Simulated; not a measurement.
# LiFeSiO4: paramagnetic NMR shifts

Wanted: contact shifts and dipolar anisotropies of 7Li, 29Si and 17O in paramagnetic LiFeSiO4 at 320 K.

Calculated with an electronic-structure code; DFT, PBEsol+U, plane-wave PAW, default files (PAW set soft_2), collinear spin, scalar-relativistic.

### 1. Set-up

It takes space group I-4 (No. 82, tetragonal). The conventional cell has a = 4.539 Å, b = 4.539 Å, c = 8.600 Å, α = 90.00°, β = 90.00°, γ = 90.00°. Fe has 4 O at 1.88 Å nearest. Nearest to Si lie 4 O at 1.65 Å. Nearest to O lie 1 Si at 1.65 Å and 1 Fe at 1.88 Å and 1 Li at 2.09 Å. O has 1 Si at 1.65 Å and 1 Fe at 1.88 Å and 1 Li at 2.09 Å nearest. Nearest to O lie 1 Si at 1.65 Å and 1 Fe at 1.88 Å and 1 Li at 2.09 Å. Farther neighbours and most contacts between anions are not listed.

As a file:

```cif
data_structure
_symmetry_space_group_name_H-M 'I-4'
_symmetry_Int_Tables_number 82
_cell_length_a 4.5395
_cell_length_b 4.5395
_cell_length_c 8.5999
_cell_angle_alpha 90.000
_cell_angle_beta 90.000
_cell_angle_gamma 90.000
_cell_volume 177.22
loop_
_atom_site_label
_atom_site_type_symbol
_atom_site_symmetry_multiplicity
_atom_site_Wyckoff_symbol
_atom_site_fract_x
_atom_site_fract_y
_atom_site_fract_z
_atom_site_occupancy
Fe1 Fe 2 c 0.50000 0.00000 0.75000 1
Si1 Si 2 a 0.50000 0.50000 0.50000 1
O1 O 8 g 0.67970 0.25947 0.60766 1
Li1 Li 2 b 0.00000 0.00000 0.50000 1
```

The cell is a computed entry of the Materials Project; it need not be the form that is stable at ambient conditions. The run's cell holds 14 atoms, a multiple of the primitive cell, so that one ion can be reversed against another. The atoms were relaxed beforehand at this level of theory at fixed cell, with all moments parallel.

### 2. All moments parallel

With all Fe moments parallel, the spin density at each nucleus is that of the fully magnetised paramagnet. A Hubbard U holds the open shell closer to the ion than the plain functional does, which changes how much spin reaches the ligands.

Input file input.yaml:

```yaml
crystal:
  lattice:
    - [9.078963, 0.0, 0.0]
    - [0.0, 4.5394815, 0.0]
    - [-2.26974075, -2.26974075, 4.299971]
  atoms:
    - { symbol: Fe, position: [-1.227e-07, 4.137e-07, -6.33e-08], spin: 5.0 }
    - { symbol: Fe, position: [0.4999998773, 4.137e-07, -6.33e-08], spin: 5.0 }
    - { symbol: Si, position: [0.125000015, 0.7499997777, 0.5000000907] }
    - { symbol: Si, position: [0.625000015, 0.7499997777, 0.5000000907] }
    - { symbol: O, position: [0.0585649357, 0.6779539565, 0.715310818] }
    - { symbol: O, position: [0.5585649357, 0.6779539565, 0.715310818] }
    - { symbol: O, position: [0.4813218398, 0.8828704338, 0.2846900085] }
    - { symbol: O, position: [0.9813218398, 0.8828704338, 0.2846900085] }
    - { symbol: O, position: [0.2990905459, 0.0373563277, 0.7153099418] }
    - { symbol: O, position: [0.7990905459, 0.0373563277, 0.7153099418] }
    - { symbol: O, position: [0.1610228197, 0.4018190307, 0.2846894641] }
    - { symbol: O, position: [0.6610228197, 0.4018190307, 0.2846894641] }
    - { symbol: Li, position: [0.3749999666, 0.25000006, 0.4999997402] }
    - { symbol: Li, position: [0.8749999666, 0.25000006, 0.4999997402] }
magnetization:
  spin_polarized: true
kpoints:
  mp_grid: { grid: [3, 6, 6] }
scf:
  lower_state_search: "off"
  occupations: { method: fermi_dirac, width: 0.02 }
hamiltonian:
  xc: pbesol
  hubbard: [{ species: Fe, l: d, u_eff: 4 }]
output:
  efg:
    contact_densities: true
    quadrupole_moments_barn: { O: -0.02558, Li: -0.0401 }
  forces: false
  write_density: true
  write_potential: true
  elf: true
  volumetric_format: npy
```

Started as:

```
$ dft run input.yaml --threads 4 --pin off --max-ram 8192MiB --backend cpu --events-out ev --progress --plain --runs-dir out
```

Numbers of over 12 decimals in the logs are rounded to 6 here.

Output:

```text
[a pick of lines, long numbers rounded; other set-up, energy and force rows are left out]
Functional definition: PBEsol
Crystal: 14 atoms, lattice volume = 177.218 Å³
Basis set: ecut = 420 eV, 3431 PW (Γ)
Symmetry: 2 space group operations
Magnetic group: BNS 82.39 (UNI 699), of the structure as read, at distance tolerance 5.6e-5 Å
k-points: 56 of 108 (time reversal used)
Functional: x = pbesol(κ = 0.804, μ = 0.123457), c = pbesol(β = 0.046)
SCF iter   1: F=—  HF=-15043.476733 eV  |F-HF|=—  |Δ(HF+E_count)|=         —  Δρ=1.39e-1 (↑4.08e-2 ↓1.39e-1)  dr2=4.88e1  dr2_m=6.36e0  M=9.386 μB ∫|m|=9.386 μB  β_m=0.30  ethr=3.10e-3  ⟨swp⟩=6.2  Hψ=30264  notcnv=0  defer=92
preconditioner: auto → Kerker (q_TF=auto, 2.455 Å⁻¹)  [metal: Δε(μ)=0.002 eV  Ē_g=14.214 eV  σ=0.020 eV  W_gap=0.02  n_scr=44 (ndim 8)  ℏωp=24.0 eV  f_vac=0.029  D(μ)=9.48/eV (n_scr^D=86)]
SCF iter   2: F=—  HF=-15039.367056 eV  |F-HF|=—  |Δ(HF+E_count)|=    4.11e0  Δρ=3.28e-2 (↑3.28e-2 ↓3.01e-2)  dr2=6.55e0  dr2_m=1.32e-1  M=10.000 μB ∫|m|=10.001 μB  β_m=1.00  ethr=3.10e-3  ⟨swp⟩=3.1  Hψ=15611  notcnv=0  defer=1163
preconditioner: auto → Resta (q_TF=auto, 2.455 Å⁻¹)  ε∞=3.8  [insulator: Δε(μ)=2.276 eV  Ē_g=14.270 eV  σ=0.020 eV  W_gap=1.00  n_scr=44 (ndim 8)  ℏωp=24.0 eV  f_vac=0.027  D(μ)=0.00/eV (n_scr^D=0)  ε∞_Penn≈3.8]
SCF iter   3: F=—  HF=-15038.594890 eV  |F-HF|=—  |Δ(HF+E_count)|=   7.72e-1  Δρ=1.80e-2 (↑1.80e-2 ↓1.64e-2)  dr2=2.10e0  dr2_m=3.32e-2  M=10.000 μB ∫|m|=10.011 μB  β_m=0.30  ethr=3.10e-3  ⟨swp⟩=2.0  Hψ=11178  notcnv=0  defer=1163
SCF iter   4: F=—  HF=-15038.552797 eV  |F-HF|=—  |Δ(HF+E_count)|=   4.21e-2  Δρ=1.21e-2 (↑9.19e-3 ↓1.21e-2)  dr2=4.84e-1  dr2_m=1.96e-2  M=10.000 μB ∫|m|=10.013 μB  β_m=0.30  ethr=2.23e-3  ⟨swp⟩=2.1  Hψ=11976  notcnv=0  defer=1159
SCF iter   5: F=—  HF=-15038.717532 eV  |F-HF|=—  |Δ(HF+E_count)|=   1.65e-1  Δρ=9.66e-3 (↑5.38e-3 ↓9.66e-3)  dr2=3.65e-1  dr2_m=1.18e-2  M=10.000 μB ∫|m|=10.017 μB  β_m=1.00  ethr=5.15e-4  ⟨swp⟩=3.2  Hψ=13598  notcnv=0  defer=1151
SCF iter   6: F=—  HF=-15038.695461 eV  |F-HF|=—  |Δ(HF+E_count)|=   2.21e-2  Δρ=4.22e-3 (↑4.22e-3 ↓2.84e-3)  dr2=1.01e-1  dr2_m=9.76e-4  M=10.000 μB ∫|m|=10.017 μB  β_m=0.30  ethr=3.89e-4  ⟨swp⟩=2.0  Hψ=8155  notcnv=0  defer=1153
SCF iter   7: F=—  HF=-15038.714084 eV  |F-HF|=—  |Δ(HF+E_count)|=   1.86e-2  Δρ=5.40e-3 (↑1.45e-3 ↓5.40e-3)  dr2=4.75e-2  dr2_m=1.12e-2  M=10.000 μB ∫|m|=10.016 μB  β_m=0.30  ethr=1.08e-4  ⟨swp⟩=3.0  Hψ=12544  notcnv=0  defer=1153
SCF iter   8: F=—  HF=-15038.720065 eV  |F-HF|=—  |Δ(HF+E_count)|=   5.98e-3  Δρ=2.75e-3 (↑6.58e-4 ↓2.75e-3)  dr2=1.14e-2  dr2_m=3.83e-3  M=10.000 μB ∫|m|=10.017 μB  β_m=1.00  ethr=5.05e-5  ⟨swp⟩=2.1  Hψ=10092  notcnv=0  defer=1153
SCF iter   9: F=—  HF=-15038.727585 eV  |F-HF|=—  |Δ(HF+E_count)|=   7.52e-3  Δρ=1.09e-3 (↑1.09e-3 ↓7.74e-4)  dr2=6.57e-3  dr2_m=1.26e-4  M=10.000 μB ∫|m|=10.019 μB  β_m=1.00  ethr=1.21e-5  ⟨swp⟩=2.0  Hψ=7114  notcnv=0  defer=1153
SCF iter  10: F=—  HF=-15038.727894 eV  |F-HF|=—  |Δ(HF+E_count)|=   3.10e-4  Δρ=1.56e-3 (↑3.42e-4 ↓1.56e-3)  dr2=5.15e-3  dr2_m=7.84e-4  M=10.000 μB ∫|m|=10.019 μB  β_m=1.00  ethr=6.99e-6  ⟨swp⟩=2.1  Hψ=10431  notcnv=0  defer=1153
SCF iter  11: F=—  HF=-15038.727450 eV  |F-HF|=—  |Δ(HF+E_count)|=   4.44e-4  Δρ=3.15e-4 (↑3.15e-4 ↓1.52e-4)  dr2=7.10e-5  dr2_m=8.17e-5  M=10.000 μB ∫|m|=10.019 μB  β_m=0.30  ethr=5.48e-6  ⟨swp⟩=2.1  Hψ=8652  notcnv=0  defer=1153
SCF iter  12: F=—  HF=-15038.728190 eV  |F-HF|=—  |Δ(HF+E_count)|=   7.39e-4  Δρ=2.70e-4 (↑1.71e-4 ↓2.70e-4)  dr2=2.58e-5  dr2_m=7.66e-5  M=10.000 μB ∫|m|=10.019 μB  β_m=0.30  ethr=7.56e-8  ⟨swp⟩=2.1  Hψ=11096  notcnv=0  defer=1153
SCF iter  13: F=—  HF=-15038.728486 eV  |F-HF|=—  |Δ(HF+E_count)|=   2.97e-4  Δρ=1.63e-4 (↑1.46e-4 ↓1.63e-4)  dr2=5.34e-6  dr2_m=3.66e-5  M=10.000 μB ∫|m|=10.019 μB  β_m=0.65  ethr=2.75e-8  ⟨swp⟩=1.7  Hψ=9464  notcnv=0  defer=1153
SCF iter  14: F=—  HF=-15038.728841 eV  |F-HF|=—  |Δ(HF+E_count)|=   3.55e-4  Δρ=1.84e-4 (↑5.51e-5 ↓1.84e-4)  dr2=8.22e-5  dr2_m=8.23e-6  M=10.000 μB ∫|m|=10.019 μB  β_m=0.51  ethr=5.68e-9  ⟨swp⟩=2.6  Hψ=12336  notcnv=0  defer=1153
SCF iter  15: F=—  HF=-15038.728829 eV  |F-HF|=—  |Δ(HF+E_count)|=   1.25e-5  Δρ=3.40e-5 (↑1.88e-5 ↓3.40e-5)  dr2=7.48e-7  dr2_m=7.59e-7  M=10.000 μB ∫|m|=10.019 μB  β_m=0.75  ethr=5.68e-9  ⟨swp⟩=2.0  Hψ=11503  notcnv=0  defer=1153
SCF iter  16: F=—  HF=-15038.728832 eV  |F-HF|=—  |Δ(HF+E_count)|=   3.04e-6  Δρ=1.06e-5 (↑4.77e-6 ↓1.06e-5)  dr2=1.88e-7  dr2_m=5.45e-8  M=10.000 μB ∫|m|=10.019 μB  β_m=0.88  ethr=7.96e-10  ⟨swp⟩=2.0  Hψ=11055  notcnv=0  defer=1153
SCF iter  17: F=-15038.728832 eV  HF=-15038.728832 eV  |F-HF|=2.06e-8  |Δ(HF+E_count)|=   1.70e-7  Δρ=3.09e-6 (↑2.15e-6 ↓3.09e-6)  dr2=3.96e-8  dr2_m=1.08e-9  M=10.000 μB ∫|m|=10.019 μB  ethr=1.06e-10  ⟨swp⟩=12.4  Hψ=30539  notcnv=0
SCF 1 converged in 17 iterations: F = -15038.728832 eV  dr2 = 3.96e-8
SCF converged after 17 iterations
Magnetization: 10.0000 μB (52.0000 up, 42.0000 down)
Absolute magnetization: 10.0194 μB (∫|ρ↑−ρ↓|, with the PAW one-centre terms)
Per-site moments (μB) at R_I (Å): [(3.723215, 0.777363), (3.723215, 0.777363), (0.012050, 0.679658), (0.012050, 0.679658), (0.138766, 0.679658), (0.138766, 0.679658), (0.138766, 0.679658), (0.138766, 0.679658), (0.138766, 0.679658), (0.138766, 0.679658), (0.138765, 0.679658), (0.138765, 0.679658), (0.00227454, 0.861191), (0.00227454, 0.861191)]
Free energy (F): -15038.728832 eV
Fermi energy:    4.943395 eV
--- PAW observables at the nuclei: V_zz in 10²¹ V/m², potentials from the cell's mean, atoms counted from 1 ---
  atom   1  Fe V_zz =    -7.199752   η = 0.0000   by run symmetry: allowed
            electrostatic potential = -3197.083736 V   contact ρ = 100347.852686 e/Å³   contact ρ_s (e/Å³): all electrons -3.691564, valence +6.591959
  atom   2  Fe V_zz =    -7.199752   η = 0.0000   by run symmetry: allowed
            electrostatic potential = -3197.083736 V   contact ρ = 100347.852686 e/Å³   contact ρ_s (e/Å³): all electrons -3.691564, valence +6.591959
  atom   3  Si V_zz =    +0.344846   η = 0.0001   by run symmetry: allowed
            electrostatic potential = -1355.843399 V   contact ρ = 12753.618371 e/Å³   contact ρ_s (e/Å³): all electrons +0.519419, valence +0.526712
  atom   4  Si V_zz =    +0.344846   η = 0.0001   by run symmetry: allowed
            electrostatic potential = -1355.843399 V   contact ρ = 12753.618371 e/Å³   contact ρ_s (e/Å³): all electrons +0.519419, valence +0.526712
  atom   5  O  V_zz =    +5.633499   η = 0.8083   by run symmetry: allowed   C_q = -3.4844 MHz
            electrostatic potential = -619.318575 V   contact ρ = 2142.237000 e/Å³   contact ρ_s (e/Å³): all electrons +0.573663, valence +0.841100
  atom   6  O  V_zz =    +5.633499   η = 0.8083   by run symmetry: allowed   C_q = -3.4844 MHz
            electrostatic potential = -619.318575 V   contact ρ = 2142.237000 e/Å³   contact ρ_s (e/Å³): all electrons +0.573663, valence +0.841100
  atom   7  O  V_zz =    +5.633456   η = 0.8083   by run symmetry: allowed   C_q = -3.4844 MHz
            electrostatic potential = -619.318572 V   contact ρ = 2142.236993 e/Å³   contact ρ_s (e/Å³): all electrons +0.573662, valence +0.841099
  atom   8  O  V_zz =    +5.633456   η = 0.8083   by run symmetry: allowed   C_q = -3.4844 MHz
            electrostatic potential = -619.318572 V   contact ρ = 2142.236993 e/Å³   contact ρ_s (e/Å³): all electrons +0.573662, valence +0.841099
  atom   9  O  V_zz =    +5.633483   η = 0.8083   by run symmetry: allowed   C_q = -3.4844 MHz
            electrostatic potential = -619.318561 V   contact ρ = 2142.236993 e/Å³   contact ρ_s (e/Å³): all electrons +0.573662, valence +0.841100
  atom  10  O  V_zz =    +5.633483   η = 0.8083   by run symmetry: allowed   C_q = -3.4844 MHz
            electrostatic potential = -619.318561 V   contact ρ = 2142.236993 e/Å³   contact ρ_s (e/Å³): all electrons +0.573662, valence +0.841100
  atom  11  O  V_zz =    +5.633437   η = 0.8083   by run symmetry: allowed   C_q = -3.4844 MHz
            electrostatic potential = -619.318546 V   contact ρ = 2142.236987 e/Å³   contact ρ_s (e/Å³): all electrons +0.573665, valence +0.841102
  atom  12  O  V_zz =    +5.633437   η = 0.8083   by run symmetry: allowed   C_q = -3.4844 MHz
            electrostatic potential = -619.318546 V   contact ρ = 2142.236987 e/Å³   contact ρ_s (e/Å³): all electrons +0.573665, valence +0.841102
  atom  13  Li V_zz =    +0.182619   η = 0.0000   by run symmetry: allowed   C_q = -0.1771 MHz
            electrostatic potential = -167.155909 V   contact ρ = 92.908335 e/Å³   contact ρ_s (e/Å³): all electrons +0.007428, valence +0.007426
  atom  14  Li V_zz =    +0.182619   η = 0.0000   by run symmetry: allowed   C_q = -0.1771 MHz
            electrostatic potential = -167.155909 V   contact ρ = 92.908335 e/Å³   contact ρ_s (e/Å³): all electrons +0.007428, valence +0.007426
--- Band table (eV; the first three rows and the last of 112) ---
  k-point 0 ↑: bands = ["-86.4753", "-86.4753", "-52.6522", "-52.6522", "-52.6522", "-52.6522", "-52.4373", "-52.4372", "-38.8541", "-38.8541", "-14.8571", "-14.6352", "-13.5292", "-13.3297", "-13.3122", "-13.3122", "-13.3046", "-13.2733", "-3.6478", "-2.9237", "-2.8777", "-2.8255", "-2.7375", "-2.6783", "-2.6783", "-2.4677", "-2.4297", "-2.3897", "-2.2930", "-1.8110", "-0.4947", "-0.0472", "-0.0472", "0.1823", "0.22 [...]
  k-point 1 ↑: bands = ["-86.4753", "-86.4753", "-52.6522", "-52.6522", "-52.6522", "-52.6522", "-52.4373", "-52.4373", "-38.8541", "-38.8541", "-14.8114", "-14.6355", "-13.5212", "-13.3570", "-13.3314", "-13.3123", "-13.3123", "-13.2852", "-3.6162", "-3.3595", "-2.9411", "-2.7658", "-2.7605", "-2.7605", "-2.5519", "-2.4894", "-2.4503", "-2.3134", "-2.0962", "-1.6057", "-0.5098", "-0.1276", "0.1074", "0.1628", "0.162 [...]
  k-point 2 ↑: bands = ["-86.4753", "-86.4753", "-52.6522", "-52.6522", "-52.6522", "-52.6522", "-52.4373", "-52.4373", "-38.8541", "-38.8541", "-14.7079", "-14.6355", "-13.5212", "-13.4595", "-13.3570", "-13.3126", "-13.3126", "-13.2852", "-3.6587", "-3.6162", "-2.9411", "-2.9037", "-2.9037", "-2.7658", "-2.5805", "-2.4968", "-2.4894", "-2.3134", "-1.6057", "-1.3874", "-0.5098", "-0.1661", "-0.1276", "0.5586", "0.62 [...]
  k-point 55 ↓: bands = ["-81.6664", "-81.6664", "-47.9294", "-47.9293", "-47.9293", "-47.9293", "-47.7900", "-47.7900", "-38.8521", "-38.8520", "-14.4601", "-14.2820", "-13.2307", "-13.0556", "-12.9863", "-12.9722", "-12.9647", "-12.9331", "-2.5207", "-2.4038", "-0.9019", "-0.7045", "-0.5816", "-0.4980", "-0.2724", "-0.2125", "0.5411", "0.6858", "0.8890", "0.9695", "1.1692", "1.3503", "1.7084", "1.8918", "1.9280", " [...]
Occupation matrices written to <dir>
```

Wall time 56 s (4 threads of Arm Neoverse V2, shared host); peak memory 1.3 GiB.

The cell holds 10.00 μB on 2 Fe, so S = 2.50. The contact field is B = (2μ₀/3) μB ρ_s, 7.769 T for 1 e/Å³, and A_iso = γB/(2πS) sums over all ions. The valence part leaves out the polarisation of the shells that the files keep in the core (H has none; for Li and Na most or all inner electrons count as valence):

```tsv
site	atom	atoms in cell	links to Fe	field (T)	valence part (T)	A_iso (MHz)
Li	13	2	4 Fe through links of 104° (4)	0.0577	0.0577	0.382
Si	3	2	4 Fe through links of 124° (4)	4.04	4.09	-13.7
O	5	8	bonded to 1 Fe at 1.88 Å	4.46	6.53	-10.3
```

Spin density in the ac plane at fractional y = 0.000, with atoms of Fe and O within 0.2 Å of it.

Ten even steps from '_' (0.00 × 1e0 e/Å³) to '@' (8.83 × 1e0 e/Å³), each cell a mean:
```
++..__________________--**--__________________..++
______________________....______________________..
__________________________________________________
__________________________________________________
__________________________________________________
__________________________________________________
__________________________________________________
__________________________________________________
__________________________________________________
__________________________________________________
__________________________________________________
__________________________________________________
--::____________________::--..__________________..
@@--__________________::@@##..________________..++
```
Columns run along a (9.1 Å), rows up along c (5.4 Å). Atoms in or near the plane, at fractional coordinates: Fe at (0.00, 0.00), Fe at (0.50, 0.00), O at (0.30, 0.72), O at (0.80, 0.72).

### 3. Spin flips

Above the ordering point the moments are not free: their couplings set the Weiss constant, which scales every shift. Reversing one ion measures these couplings, and shows at once how much of each shift that ion sends.

Edit input.yaml of step 2 so:

```diff
@@ -6,4 +6,4 @@
   atoms:
-    - { symbol: Fe, position: [-1.227e-07, 4.137e-07, -6.33e-08], spin: 5.0 }
-    - { symbol: Fe, position: [0.4999998773, 4.137e-07, -6.33e-08], spin: 5.0 }
+    - { symbol: Fe, position: [-1.227e-07, 4.137e-07, -6.33e-08], spin: -3.7 }
+    - { symbol: Fe, position: [0.4999998773, 4.137e-07, -6.33e-08], spin: 3.7 }
     - { symbol: Si, position: [0.125000015, 0.7499997777, 0.5000000907] }
@@ -35,5 +35 @@
   forces: false
-  write_density: true
-  write_potential: true
-  elf: true
-  volumetric_format: npy
```

Output:

```text
[a pick of lines, long numbers rounded; other set-up, energy and force rows are left out]
[...]
atom   1  Fe V_zz =    -7.245613   η = 0.0008   by run symmetry: allowed
[...]
atom   2  Fe V_zz =    -7.245613   η = 0.0008   by run symmetry: allowed
[...]
atom   3  Si V_zz =    +0.355834   η = 0.0261   by run symmetry: allowed
[...]
atom   4  Si V_zz =    +0.355834   η = 0.0261   by run symmetry: allowed
[...]
atom   5  O  V_zz =    +5.609235   η = 0.8122   by run symmetry: allowed   C_q = -3.4694 MHz
[...]
atom   6  O  V_zz =    +5.609235   η = 0.8122   by run symmetry: allowed   C_q = -3.4694 MHz
[...]
atom   7  O  V_zz =    +5.599650   η = 0.7924   by run symmetry: allowed   C_q = -3.4635 MHz
[...]
atom   8  O  V_zz =    +5.599650   η = 0.7924   by run symmetry: allowed   C_q = -3.4635 MHz
[...]
atom   9  O  V_zz =    +5.599586   η = 0.7953   by run symmetry: allowed   C_q = -3.4635 MHz
[...]
atom  10  O  V_zz =    +5.599586   η = 0.7953   by run symmetry: allowed   C_q = -3.4635 MHz
[...]
atom  11  O  V_zz =    +5.633705   η = 0.8058   by run symmetry: allowed   C_q = -3.4846 MHz
[...]
atom  12  O  V_zz =    +5.633705   η = 0.8058   by run symmetry: allowed   C_q = -3.4846 MHz
[...]
atom  13  Li V_zz =    +0.182532   η = 0.0006   by run symmetry: allowed   C_q = -0.1770 MHz
[...]
atom  14  Li V_zz =    +0.182532   η = 0.0006   by run symmetry: allowed   C_q = -0.1770 MHz
[...]
Occupation matrices written to <dir>
```

The job ended after 22 s (4 threads; peak memory 1.2 GiB; 86 s of CPU time).

[end of part 1 of 2]

[Logs are printed without paths, hosts, clocks, repeated set-up lines and the standing remarks that a program may print on its own settings, such as how far it seeks lower states.]

[Hosts, paths, dates, database ids (printed as entryN), source tags and the programs' standing remarks are cut or masked in the printed files.]
